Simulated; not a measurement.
Entries from a set of simulations; values are calculated unless marked as measured.

## NaNdS2: spectral function in the small cell's zone

It takes space group R-3m (No. 166, trigonal). Conventional cell: a = 4.122 Å, b = 4.122 Å, c = 19.847 Å, α = 90.00°, β = 90.00°, γ = 120.00°. Nd has 6 S at 2.85 Å nearest. Nearest to S lie 3 Nd at 2.85 Å and 3 Na at 2.95 Å. Nearest to Na lie 6 S at 2.95 Å. Farther neighbours and most contacts between anions are not listed.

```
method                                                                                                  : DFT, LDA+U, plane-wave PAW, default files, scalar-relativistic
program                                                                                                 : unnamed code
settings                                                                                                : cutoff 420 eV, 8×8×8 k-mesh, Fermi-Dirac occupations, smearing width 0.02 eV, collinear spin, photon energies (21.2, 40.8, 60, 1486.7, 9251.7) eV, gaussian fwhm 0.45 eV, lorentzian fwhm at zero 0.2 eV, lorentzian slope 0.05 eV per eV, sample temperature 77 K, light linear, emission gaussian fwhm 0.2 eV, DOS k mesh 10×10×10, DOS method tetrahedron, spectral half width 0.2 eV, supercell matrix ([1, 1, -2], [1, 0, -2], [0, 1, -2]), paw, PAW set soft 2, starting moments 3 0 0 0 μB
cost                                                                                                    : 1 run, 19 s in all on 4 threads of Intel Xeon Platinum 8559C (Emerald Rapids), shared host (the runs of this entry)
notes                                                                                                   : In doubt: a part-filled 4f shell, where there is one, can sit in one of many states, so energies may not be the lowest and differences between runs may mislead; derivatives with an open 4f shell can jump between states, which bears on forces and vibrations. The run is spin-polarised, with a total moment of 3.00 μB a cell (absolute 3.16). The program’s warnings: given moment on shells, open shell order search and stability check not made. At 1486.7 eV the valence spectrum has its highest listed peaks within 13 eV at 1.5 eV (S 3p), 3.8 eV (Nd 4f) and 10.4 eV (S 3s), and the deeper Nd 5p line at 17.3 eV is higher still (without the spin–orbit splitting that a measurement shows). [rest of the remark cut]
least gap of the main run, on its meshes and path                                                       : 2.01 eV
valence top among the solved points                                                                     : 0.00 eV, weight 0.94 at (0.00, 0.00, 0.00) of the small cell's zone
conduction bottom among the solved points                                                               : 2.01 eV, weight 0.75 at (0.50, 0.51, 1.00) of the small cell's zone
weight of the stored levels near the edges (6 eV each way at most) held by levels of under half a state : 27 %, in 12.9 levels a point
strongest listed peak within 13 eV of the zero, at 1486.7 eV                                            : 3.8 eV binding, mostly Nd 4f
strongest listed peak within 13 eV of the zero, at 21.2 eV                                              : 1.4 eV binding, mostly S 3p
Nd 4f centre of the filled part                                                                         : -3.65 eV (3.1 states an atom)
```

In NaNdS2, 24 % of the unfolded weight of the stored levels near the edges (6 eV each way at most) lies in levels of weight 0.8 or more, which follow one band of the small cell, and 27 % in levels under 0.5; close or degenerate levels can share a band's weight without a visible splitting, and the cell has a gap of 2.01 eV. At 21.2 eV the valence spectrum has its highest listed peaks within 8.85 eV at 0.7 eV (S 3p) and 1.4 eV (S 3p).

[Logs are printed without paths, hosts, clocks, repeated set-up lines and the standing remarks that a program may print on its own settings, such as how far it seeks lower states.]

[Hosts, paths, dates, database ids (printed as entryN), source tags and the programs' standing remarks are cut or masked in the printed files.]

[Maps of the electrostatic potential energy from the program leave out the sawtooth potential of an applied field or a dipole correction, so their vacuum need not be flat; work functions include it.]
